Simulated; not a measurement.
# Preparing BiBrO (P4/nmm) as a host crystal

Aim: the runs on the perfect crystal BiBrO (P4/nmm) that a defect calculation needs first.

Method: plane-wave PAW DFT, PBEsol; single point of the host's primitive cell on a dense mesh, in the first sound run; inputs show where later runs differ.

## (1) The starting structure

It takes space group P4/nmm (No. 129, tetragonal). The conventional cell has a = 3.905 Å, b = 3.905 Å, c = 8.339 Å, α = 90.00°, β = 90.00°, γ = 90.00°. Nearest to Bi lie 4 O at 2.32 Å and 4 Br at 3.16 Å. Br has 4 Bi at 3.16 Å nearest. Nearest to O lie 4 Bi at 2.32 Å. Farther neighbours and most contacts between anions are not listed.

## (2) Primitive cell on a dense mesh

A dense mesh gives the host's converged energy, against which the supercell's sampling is tested.

Input file dense/input.yaml:

```yaml
crystal:
  lattice:
    - [3.9050752115, 0.0, 0.0]
    - [0.0, 3.9050752115, 0.0]
    - [0.0, 0.0, 8.3389977327]
  atoms:
    - { symbol: Bi, position: [0.0, 0.5, 0.849602579] }
    - { symbol: Bi, position: [0.5, 0.0, 0.150397421] }
    - { symbol: Br, position: [0.5, 0.0, 0.6641212579] }
    - { symbol: Br, position: [0.0, 0.5, 0.3358787421] }
    - { symbol: O, position: [0.0, 0.0, 0.0] }
    - { symbol: O, position: [0.5, 0.5, 0.0] }
basis:
  ecutwfc: 420
  xc_grid: 2
hamiltonian:
  xc: pbesol
kpoints:
  mp_grid: { grid: [7, 7, 4] }
scf:
  occupations: { method: fermi_dirac, width: 0.01 }
  max_iter: 80
```

The run is started by

```bash
$ dft run input.yaml --threads 4 --pin off --max-ram 7536MiB --backend cpu --events-out ev --progress --plain --runs-dir out
```

Numbers of over 12 decimals in the logs are rounded to 6 here.

Output:

```text
Engine: dft, x86_64-unknown-linux-gnu
Pseudopotentials: kind: paw
Pseudopotential: Bi, paw, valence charge 15, recommended cutoff 420 eV (normal), Bi.paw
Pseudopotential: Br, paw, valence charge 7, recommended cutoff 420 eV (normal), Br.paw
Pseudopotential: O, paw, valence charge 6, recommended cutoff 420 eV (normal), O.paw
Functional definition: PBEsol
  exchange = pbesol_x
  correlation = pbesol_c
Crystal: 6 atoms, lattice volume = 127.166 Å³
Basis set: ecut = 420 eV, 2507 PW (Γ), exchange–correlation on 54×54×120 points (8 copies of the dense FFT grid, shifted against one another)
Bands: 34, of which v1, the nominal top of the filled ones, is band 28 counted from 1 (27 counted from 0)
Symmetry: 16 space group operations
Space group: P4/nmm (ITA 129), of the structure as read, at distance tolerance 5.0e-5 Å
k-points: 30 of 196
Non-local potential: Bi, projectors of the file, l = 0: 2, l = 1: 2, l = 2: 2, l = 3: 2
Non-local potential: Br, projectors of the file, l = 0: 2, l = 1: 2, l = 2: 2
Non-local potential: O, projectors of the file, l = 0: 2, l = 1: 2, l = 2: 1
PAW form: soft (Blöchl's): semilocal exchange-correlation on the pseudo side does not see the compensation charge
PAW frozen core: Bi, regenerated for the run's functional, and the local potential with it (the file was generated under x = pbe(κ = 0.804, μ = 0.219515), c = pbe(β = 0.066725))
PAW frozen core: Br, regenerated for the run's functional, and the local potential with it (the file was generated under x = pbe(κ = 0.804, μ = 0.219515), c = pbe(β = 0.066725))
PAW frozen core: O, regenerated for the run's functional, and the local potential with it (the file was generated under x = pbe(κ = 0.804, μ = 0.219515), c = pbe(β = 0.066725))
PAW one-centre angular grid: Bi, 590 points (default); XC on 64 Gauss nodes
PAW one-centre angular grid: Br, 110 points (default); XC on 64 Gauss nodes
PAW one-centre angular grid: O, 110 points (default); XC on 64 Gauss nodes
Initial density: superposition of atomic densities (neutral atoms: chi_scale 0, normalization atom), corrected by the library's trained network
Initial wavefunctions: pseudopotential atomic-orbital guess
Functional: x = pbesol(κ = 0.804, μ = 0.123457), c = pbesol(β = 0.046)
SCF iter   1: F=—  HF=-31080.616685 eV  |F-HF|=—  |Δ(HF+E_count)|=         —  Δρ=1.02e-2  dr2=1.19e-1  ethr=1.77e-3  ⟨swp⟩=7.1  Hψ=4827  notcnv=0
preconditioner: auto → Resta (q_TF=auto, 2.380 Å⁻¹)  ε∞=3.3  [insulator: Δε(μ)=2.052 eV  Ē_g=16.374 eV  σ=0.010 eV  W_gap=1.00  n_scr=30 (ndim 8)  ℏωp=24.6 eV  f_vac=0.023  D(μ)=0.00/eV (n_scr^D=0)  ε∞_Penn≈3.3]
SCF iter   2: F=—  HF=-31080.595330 eV  |F-HF|=—  |Δ(HF+E_count)|=   2.14e-2  Δρ=4.95e-3  dr2=4.25e-2  ethr=2.13e-4  ⟨swp⟩=2.0  Hψ=1929  notcnv=0  defer=51
SCF iter   3: F=—  HF=-31080.588736 eV  |F-HF|=—  |Δ(HF+E_count)|=   6.59e-3  Δρ=1.31e-3  dr2=2.18e-3  ethr=7.58e-5  ⟨swp⟩=2.3  Hψ=1469  notcnv=0  defer=21
automatic band count: iteration 3 solves 33 bands in place of 34: the levels show a gap, and the empty bands left out lie too high to hold charge; the band table lists the bands solved (type scf.n_extra_bands for more)
SCF iter   4: F=—  HF=-31080.588535 eV  |F-HF|=—  |Δ(HF+E_count)|=   2.01e-4  Δρ=4.31e-4  dr2=1.63e-4  ethr=3.90e-6  ⟨swp⟩=2.9  Hψ=1528  notcnv=0  defer=21
SCF iter   5: F=—  HF=-31080.588615 eV  |F-HF|=—  |Δ(HF+E_count)|=   8.05e-5  Δρ=1.05e-4  dr2=1.31e-5  ethr=2.91e-7  ⟨swp⟩=2.5  Hψ=1705  notcnv=0  defer=21
SCF iter   6: F=—  HF=-31080.588572 eV  |F-HF|=—  |Δ(HF+E_count)|=   4.33e-5  Δρ=1.72e-5  dr2=4.16e-7  ethr=2.34e-8  ⟨swp⟩=2.0  Hψ=1495  notcnv=0  defer=21
SCF iter   7: F=-31080.588572 eV  HF=-31080.588572 eV  |F-HF|=1.38e-8  |Δ(HF+E_count)|=   4.00e-7  Δρ=4.08e-6  dr2=1.85e-8  ethr=2.27e-10  ⟨swp⟩=3.4  Hψ=2453  notcnv=0
SCF 1 converged in 7 iterations: F = -31080.588572 eV  dr2 = 1.85e-8
  greatest PAW one-centre occupation: 0.991 electrons in one spin orbital (limit 2), on the Bi atom at site 1 (counted from 0), in its partial waves of l = 2
SCF converged after 7 iterations
Free energy (F): -31080.588572 eV
Harris-Foulkes:  -31080.588572 eV  (|F-HF|=1.38e-8)
Internal energy: -31080.588572 eV  (E = F + TS)
E sigma→0 (E₀):  -31080.588572 eV
Fermi energy:    8.153396 eV
--- Per-component energies (eV) ---
  E_band       = -249.778055
  E_kinetic    = 1218.275243
  E_local      = -5799.821169  (includes V_loc(G=0)·N_el)
  E_nonlocal   = 1370.479652
  E_hartree    = 2158.373365
  E_xc         = -971.449672
  E_vxc        = -685.380294  (∫ρ·V_xc dr)
  E_paw        = -25729.149965  (= ΣΔE_a)
  E_vpaw       = -670.085162  (= ΣTr[D̂ρ^β])
  E_aug_tail   = 0.003960  (compensation charges beyond the density's cutoff)
  E_ewald      = -3327.734608
  E_core_change = 0.434621  (= ΣΔE_core)
  E_smearing   = -0.000000  (= −TS)
  E_closure    = -0.000000  (closes the sum)
  Σ components = -31080.588572   (vs F -31080.588572, Δ=0.00e0)
```

The job ended after 4.1 s (4 threads of Intel Xeon Platinum 8559C (Emerald Rapids), shared host; peak memory 0.53 GiB; 7.6 s of CPU time).

## (3) Self-consistent run

This step: plane-wave PAW DFT, PBEsol; single point of the defect-free supercell, a test of its k-points.

System of this step: BiBrO (P4/nmm). The cell holds 48 atoms: 16 Bi, 16 Br and 16 O. Cell: a = 11.045 Å, b = 11.045 Å, c = 8.339 Å, α = 90.0°, β = 90.0°, γ = 90.0°.

Input file pristine.sampling/input.yaml:

```yaml
crystal:
  lattice:
    - [7.8101504229, 7.8101504229, 0.0]
    - [-7.8101504229, 7.8101504229, 0.0]
    - [0.0, 0.0, 8.3389977327]
  atoms:
    - { symbol: Bi, position: [0.125, 0.125, 0.849602579] }
    - { symbol: Bi, position: [0.375, 0.375, 0.849602579] }
    - { symbol: Bi, position: [0.125, 0.375, 0.150397421] }
    - { symbol: Bi, position: [0.375, 0.125, 0.150397421] }
    - { symbol: Br, position: [0.125, 0.375, 0.6641212579] }
    - { symbol: Br, position: [0.375, 0.125, 0.6641212579] }
    - { symbol: Br, position: [0.125, 0.125, 0.3358787421] }
    - { symbol: Br, position: [0.375, 0.375, 0.3358787421] }
    - { symbol: O, position: [0.0, 0.0, 0.0] }
    - { symbol: O, position: [0.25, 0.25, 0.0] }
    - { symbol: O, position: [0.0, 0.25, 0.0] }
    - { symbol: O, position: [0.25, 0.0, 0.0] }
    - { symbol: Bi, position: [0.125, 0.625, 0.849602579] }
    - { symbol: Bi, position: [0.375, 0.875, 0.849602579] }
    - { symbol: Bi, position: [0.125, 0.875, 0.150397421] }
    - { symbol: Bi, position: [0.375, 0.625, 0.150397421] }
    - { symbol: Br, position: [0.125, 0.875, 0.6641212579] }
    - { symbol: Br, position: [0.375, 0.625, 0.6641212579] }
    - { symbol: Br, position: [0.125, 0.625, 0.3358787421] }
    - { symbol: Br, position: [0.375, 0.875, 0.3358787421] }
    - { symbol: O, position: [0.0, 0.5, 0.0] }
    - { symbol: O, position: [0.25, 0.75, 0.0] }
    - { symbol: O, position: [0.0, 0.75, 0.0] }
    - { symbol: O, position: [0.25, 0.5, 0.0] }
    - { symbol: Bi, position: [0.625, 0.125, 0.849602579] }
    - { symbol: Bi, position: [0.875, 0.375, 0.849602579] }
    - { symbol: Bi, position: [0.625, 0.375, 0.150397421] }
    - { symbol: Bi, position: [0.875, 0.125, 0.150397421] }
    - { symbol: Br, position: [0.625, 0.375, 0.6641212579] }
    - { symbol: Br, position: [0.875, 0.125, 0.6641212579] }
    - { symbol: Br, position: [0.625, 0.125, 0.3358787421] }
    - { symbol: Br, position: [0.875, 0.375, 0.3358787421] }
    - { symbol: O, position: [0.5, 0.0, 0.0] }
    - { symbol: O, position: [0.75, 0.25, 0.0] }
    - { symbol: O, position: [0.5, 0.25, 0.0] }
    - { symbol: O, position: [0.75, 0.0, 0.0] }
    - { symbol: Bi, position: [0.625, 0.625, 0.849602579] }
    - { symbol: Bi, position: [0.875, 0.875, 0.849602579] }
    - { symbol: Bi, position: [0.625, 0.875, 0.150397421] }
    - { symbol: Bi, position: [0.875, 0.625, 0.150397421] }
    - { symbol: Br, position: [0.625, 0.875, 0.6641212579] }
    - { symbol: Br, position: [0.875, 0.625, 0.6641212579] }
    - { symbol: Br, position: [0.625, 0.625, 0.3358787421] }
    - { symbol: Br, position: [0.875, 0.875, 0.3358787421] }
    - { symbol: O, position: [0.5, 0.5, 0.0] }
    - { symbol: O, position: [0.75, 0.75, 0.0] }
    - { symbol: O, position: [0.5, 0.75, 0.0] }
    - { symbol: O, position: [0.75, 0.5, 0.0] }
basis:
  ecutwfc: 420
  xc_grid: 2
hamiltonian:
  xc: pbesol
kpoints:
  mp_grid: { grid: [1, 1, 1] }
scf:
  occupations: { method: fermi_dirac, width: 0.01 }
  max_iter: 80
```

Output:

```text
[...]
Crystal: 48 atoms, lattice volume = 1017.332 Å³
Basis set: ecut = 420 eV, 19855 PW (Γ), exchange–correlation on 150×150×120 points (8 copies of the dense FFT grid, shifted against one another)
Bands: 272, of which v1, the nominal top of the filled ones, is band 224 counted from 1 (223 counted from 0)
Symmetry: 128 space group operations
[...]
k-points: 1
[...]
SCF iter   1: F=—  HF=-248643.175332 eV  |F-HF|=—  |Δ(HF+E_count)|=         —  Δρ=7.97e-3  dr2=5.13e-1  ethr=1.77e-3  ⟨swp⟩=8.0  Hψ=1230  notcnv=0
[...]
SCF iter   7: F=-248643.046681 eV  HF=-248643.046681 eV  |F-HF|=1.59e-7  |Δ(HF+E_count)|=   8.34e-7  Δρ=3.49e-6  dr2=1.47e-7  ethr=2.23e-10  ⟨swp⟩=3.0  Hψ=600  notcnv=0
SCF 1 converged in 7 iterations: F = -248643.046681 eV  dr2 = 1.47e-7
[...]
SCF converged after 7 iterations
Free energy (F): -248643.046681 eV
[...]
Internal energy: -248643.046681 eV  (E = F + TS)
E sigma→0 (E₀):  -248643.046681 eV
Fermi energy:    8.184166 eV
[...]
```

Wall time 3.6 s (4 threads); peak memory 1.2 GiB; 11 s of CPU time.

This step gave:

```
energy over dense mesh : 0.03462 eV/atom
```

## (4) Defect free supercell relaxed from its symmetric sites

This cell, the one that will hold the defects, is built from the relaxed host. Its coarser k-points can move the atoms a little, so it is relaxed from the symmetric sites, as the reference for the test of stability.

This step: plane-wave PAW DFT, PBEsol; relaxation of the defect-free supercell from its symmetric sites.

pristine.symmetric/input.yaml, as its differences from pristine.sampling/input.yaml of step 3:

```diff
@@ -64 +64,12 @@
   max_iter: 80
+output:
+  forces: true
+relax:
+  f_tol: 0.01
+  max_steps: 60
+  escape_saddle: false
+checkpoint:
+  write: "../pristine.symmetric.run"
+  compress: false
+  write_wavefunctions: false
+  write_every: 100000
```

Output:

```text
[... repeated set-up lines and file paths are left out, and long positions are rounded to six places ...]
[...]
Crystal: 48 atoms, lattice volume = 1017.332 Å³
Basis set: ecut = 420 eV, 19855 PW (Γ), exchange–correlation on 150×150×120 points (8 copies of the dense FFT grid, shifted against one another)
Bands: 272, of which v1, the nominal top of the filled ones, is band 224 counted from 1 (223 counted from 0)
Symmetry: 128 space group operations
[...]
k-points: 1
[...]
SCF iter   1: F=—  HF=-248643.175332 eV  |F-HF|=—  |Δ(HF+E_count)|=         —  Δρ=7.97e-3  dr2=5.13e-1  ethr=1.77e-3  ⟨swp⟩=8.0  Hψ=1230  notcnv=0
[...]
SCF iter   7: F=-248643.046681 eV  HF=-248643.046681 eV  |F-HF|=1.48e-7  |Δ(HF+E_count)|=   9.19e-7  Δρ=3.40e-6  dr2=1.39e-7  ethr=5.58e-10  ⟨swp⟩=4.0  Hψ=836  notcnv=0
SCF 1 converged in 7 iterations: F = -248643.046681 eV  dr2 = 1.39e-7
[...]
relax step   1: F+E_penalty+E_count = -248643.04668086 eV  Δ(F+E_penalty+E_count) = +0.000e0 eV  max|allowed force component| = 1.372e-1 eV/Å  Δτ_max = 0.0000 Å  (7 SCF iters, dr2 threshold 2.50e-6 eV, accepted)
[... the SCF cycles and remarks between the steps are left out from here to the last step ...]
relax step   2: F+E_penalty+E_count = -248643.05442867 eV  Δ(F+E_penalty+E_count) = -7.748e-3 eV  max|allowed force component| = 1.720e-1 eV/Å  Δτ_max = 0.0344 Å  (6 SCF iters, dr2 threshold 1.18e-6 eV, accepted)
relax step   3: F+E_penalty+E_count = -248643.07041206 eV  Δ(F+E_penalty+E_count) = -1.598e-2 eV  max|allowed force component| = 4.456e-3 eV/Å  Δτ_max = 0.0113 Å  (6 SCF iters, dr2 threshold 1.85e-6 eV, accepted)
iter 1 solved again at ethr=1.00e-12 eV; its pass at ethr=3.10e-3 eV (dr2=2.53e-9 eV) is discarded
[...]
SCF iter   7: F=-248643.070412 eV  HF=-248643.070412 eV  |F-HF|=2.91e-11  |Δ(HF+E_count)|=  2.91e-11  Δρ=3.02e-9  dr2=1.74e-14  ethr=1.00e-12  ⟨swp⟩=2.0  Hψ=512  notcnv=0
SCF 4 converged in 7 iterations: F = -248643.070412 eV  dr2 = 1.74e-14
relax step   4: F+E_penalty+E_count = -248643.07041206 eV  Δ(F+E_penalty+E_count) = -8.149e-10 eV  max|allowed force component| = 4.432e-3 eV/Å  Δτ_max = 0.0000 Å  (7 SCF iters, accepted)
SCF converged after 7 iterations
Free energy (F): -248643.070412 eV
[...]
Internal energy: -248643.070412 eV  (E = F + TS)
E sigma→0 (E₀):  -248643.070412 eV
Fermi energy:    8.172799 eV
[...]
--- Forces (eV/Å), atoms counted from 1 ---
  atom   1  Bi     0.00000000    -0.00000000    -0.00443246
  atom   2  Bi     0.00000000     0.00000000    -0.00443246
  atom   3  Bi     0.00000000     0.00000000     0.00443246
  atom   4  Bi     0.00000000     0.00000000     0.00443246
  atom   5  Br    -0.00000000    -0.00000000    -0.00023472
  atom   6  Br    -0.00000000    -0.00000000    -0.00023472
  atom   7  Br    -0.00000000    -0.00000000     0.00023472
  atom   8  Br    -0.00000000    -0.00000000     0.00023472
  atom   9  O      0.00000000    -0.00000000     0.00000000
  atom  10  O      0.00000000     0.00000000    -0.00000000
  atom  11  O      0.00000000     0.00000000    -0.00000000
  atom  12  O      0.00000000     0.00000000     0.00000000
  atom  13  Bi     0.00000000     0.00000000    -0.00443246
  atom  14  Bi     0.00000000     0.00000000    -0.00443246
  atom  15  Bi     0.00000000    -0.00000000     0.00443246
  atom  16  Bi     0.00000000    -0.00000000     0.00443246
  atom  17  Br    -0.00000000    -0.00000000    -0.00023472
  atom  18  Br    -0.00000000     0.00000000    -0.00023472
  atom  19  Br    -0.00000000    -0.00000000     0.00023472
  atom  20  Br    -0.00000000    -0.00000000     0.00023472
  atom  21  O      0.00000000     0.00000000     0.00000000
  atom  22  O      0.00000000    -0.00000000     0.00000000
  atom  23  O      0.00000000    -0.00000000     0.00000000
  atom  24  O      0.00000000    -0.00000000    -0.00000000
  atom  25  Bi     0.00000000     0.00000000    -0.00443246
  atom  26  Bi     0.00000000     0.00000000    -0.00443246
  atom  27  Bi     0.00000000    -0.00000000     0.00443246
  atom  28  Bi     0.00000000    -0.00000000     0.00443246
  atom  29  Br    -0.00000000    -0.00000000    -0.00023472
  atom  30  Br    -0.00000000     0.00000000    -0.00023472
  atom  31  Br    -0.00000000    -0.00000000     0.00023472
  atom  32  Br    -0.00000000    -0.00000000     0.00023472
  atom  33  O      0.00000000     0.00000000    -0.00000000
  atom  34  O      0.00000000     0.00000000    -0.00000000
  atom  35  O      0.00000000    -0.00000000    -0.00000000
  atom  36  O      0.00000000    -0.00000000    -0.00000000
  atom  37  Bi     0.00000000     0.00000000    -0.00443246
  atom  38  Bi     0.00000000    -0.00000000    -0.00443246
  atom  39  Bi     0.00000000    -0.00000000     0.00443246
  atom  40  Bi     0.00000000     0.00000000     0.00443246
  atom  41  Br    -0.00000000     0.00000000    -0.00023472
  atom  42  Br    -0.00000000    -0.00000000    -0.00023472
  atom  43  Br    -0.00000000    -0.00000000     0.00023472
  atom  44  Br    -0.00000000    -0.00000000     0.00023472
  atom  45  O      0.00000000    -0.00000000     0.00000000
  atom  46  O      0.00000000     0.00000000     0.00000000
  atom  47  O      0.00000000     0.00000000    -0.00000000
  atom  48  O      0.00000000     0.00000000     0.00000000
  max |Σ_I F_I| component: 4.34e-18 eV/Å
--- Relaxed structure (4 steps of the walk, 4 accepted, 0 SCFs on fresh bases) ---
  F+E_penalty+E_count = -248643.07041206 eV   max|allowed force component| = 4.432e-3 eV/Å
  atoms:
    - { symbol: Bi, position: [0.125, 0.125, 0.850115] }
    - { symbol: Bi, position: [0.375000, 0.375000, 0.850115] }
    - { symbol: Bi, position: [0.125, 0.375, 0.149885] }
    - { symbol: Bi, position: [0.375, 0.125, 0.149885] }
    - { symbol: Br, position: [0.125, 0.375, 0.661357] }
    - { symbol: Br, position: [0.375, 0.125, 0.661357] }
    - { symbol: Br, position: [0.125, 0.125, 0.338643] }
    - { symbol: Br, position: [0.375000, 0.375000, 0.338643] }
    - { symbol: O, position: [0, 0, 0] }
    - { symbol: O, position: [0.25, 0.25, 0] }
    - { symbol: O, position: [0.0, 0.25, 0] }
    - { symbol: O, position: [0.25, 0.0, 0] }
    - { symbol: Bi, position: [0.125, 0.625, 0.850115] }
    - { symbol: Bi, position: [0.375, 0.875, 0.850115] }
    - { symbol: Bi, position: [0.125000, 0.875, 0.149885] }
    - { symbol: Bi, position: [0.375, 0.625, 0.149885] }
    - { symbol: Br, position: [0.125000, 0.875, 0.661357] }
    - { symbol: Br, position: [0.375, 0.625, 0.661357] }
    - { symbol: Br, position: [0.125, 0.625, 0.338643] }
    - { symbol: Br, position: [0.375, 0.875, 0.338643] }
    - { symbol: O, position: [0.0, 0.5, 0] }
    - { symbol: O, position: [0.25, 0.75, 0] }
    - { symbol: O, position: [0.0, 0.750000, 0] }
    - { symbol: O, position: [0.250000, 0.500000, 0] }
    - { symbol: Bi, position: [0.625, 0.125, 0.850115] }
    - { symbol: Bi, position: [0.875, 0.375, 0.850115] }
    - { symbol: Bi, position: [0.625, 0.375, 0.149885] }
    - { symbol: Bi, position: [0.875, 0.125000, 0.149885] }
    - { symbol: Br, position: [0.625, 0.375, 0.661357] }
    - { symbol: Br, position: [0.875, 0.125000, 0.661357] }
    - { symbol: Br, position: [0.625, 0.125, 0.338643] }
    - { symbol: Br, position: [0.875, 0.375, 0.338643] }
    - { symbol: O, position: [0.5, 0.0, 0] }
    - { symbol: O, position: [0.75, 0.25, 0] }
    - { symbol: O, position: [0.500000, 0.250000, 0] }
    - { symbol: O, position: [0.750000, 0.0, 0] }
    - { symbol: Bi, position: [0.625, 0.625, 0.850115] }
    - { symbol: Bi, position: [0.875, 0.875, 0.850115] }
    - { symbol: Bi, position: [0.625000, 0.875000, 0.149885] }
    - { symbol: Bi, position: [0.875000, 0.625000, 0.149885] }
    - { symbol: Br, position: [0.625000, 0.875000, 0.661357] }
    - { symbol: Br, position: [0.875000, 0.625000, 0.661357] }
    - { symbol: Br, position: [0.625, 0.625, 0.338643] }
    - { symbol: Br, position: [0.875, 0.875, 0.338643] }
    - { symbol: O, position: [0.5, 0.5, 0] }
    - { symbol: O, position: [0.750000, 0.750000, 0] }
    - { symbol: O, position: [0.5, 0.75, 0] }
    - { symbol: O, position: [0.75, 0.5, 0] }
```

It took 10 s on 4 threads; peak memory 1.2 GiB.

Step by step:

```
step  energy less that of the first step (eV)  largest force component (eV/Å)
   1                                   0.0000                          0.1372
   2                                  -0.0077                          0.1720
   3                                  -0.0237                          0.0045
   4                                  -0.0237                          0.0044
```

Forces are held to the 128 operations that the run works with; a distortion that breaks them can't arise in this run.

The atoms that moved most (Å):

```
atom     dx     dy      dz  length
 Br6  0.000  0.000  -0.023   0.023
 Br5  0.000  0.000  -0.023   0.023
Br18  0.000  0.000  -0.023   0.023
Br17  0.000  0.000  -0.023   0.023
Br30  0.000  0.000  -0.023   0.023
Br29  0.000  0.000  -0.023   0.023
Br41  0.000  0.000  -0.023   0.023
Br42  0.000  0.000  -0.023   0.023
```

The relaxation ends 0.5 meV an atom lower, with a largest force component of 0.0044 eV/Å.

[end of part 1 of 2]

[Logs are printed without paths, hosts, clocks, repeated set-up lines and the standing remarks that a program may print on its own settings, such as how far it seeks lower states.]

[Hosts, paths, dates, database ids (printed as entryN), source tags and the programs' standing remarks are cut or masked in the printed files.]

[Runs of the host that timed out are not shown.]

[For some hosts the program warned that the k-mesh of the response run may be too coarse for force constants and the static dielectric constant; such warnings are not always shown.]

[The program warned that the k-mesh of a response run behind this text may be too coarse: force constants, and the static dielectric constant and all else formed from them, are not shown converged.]
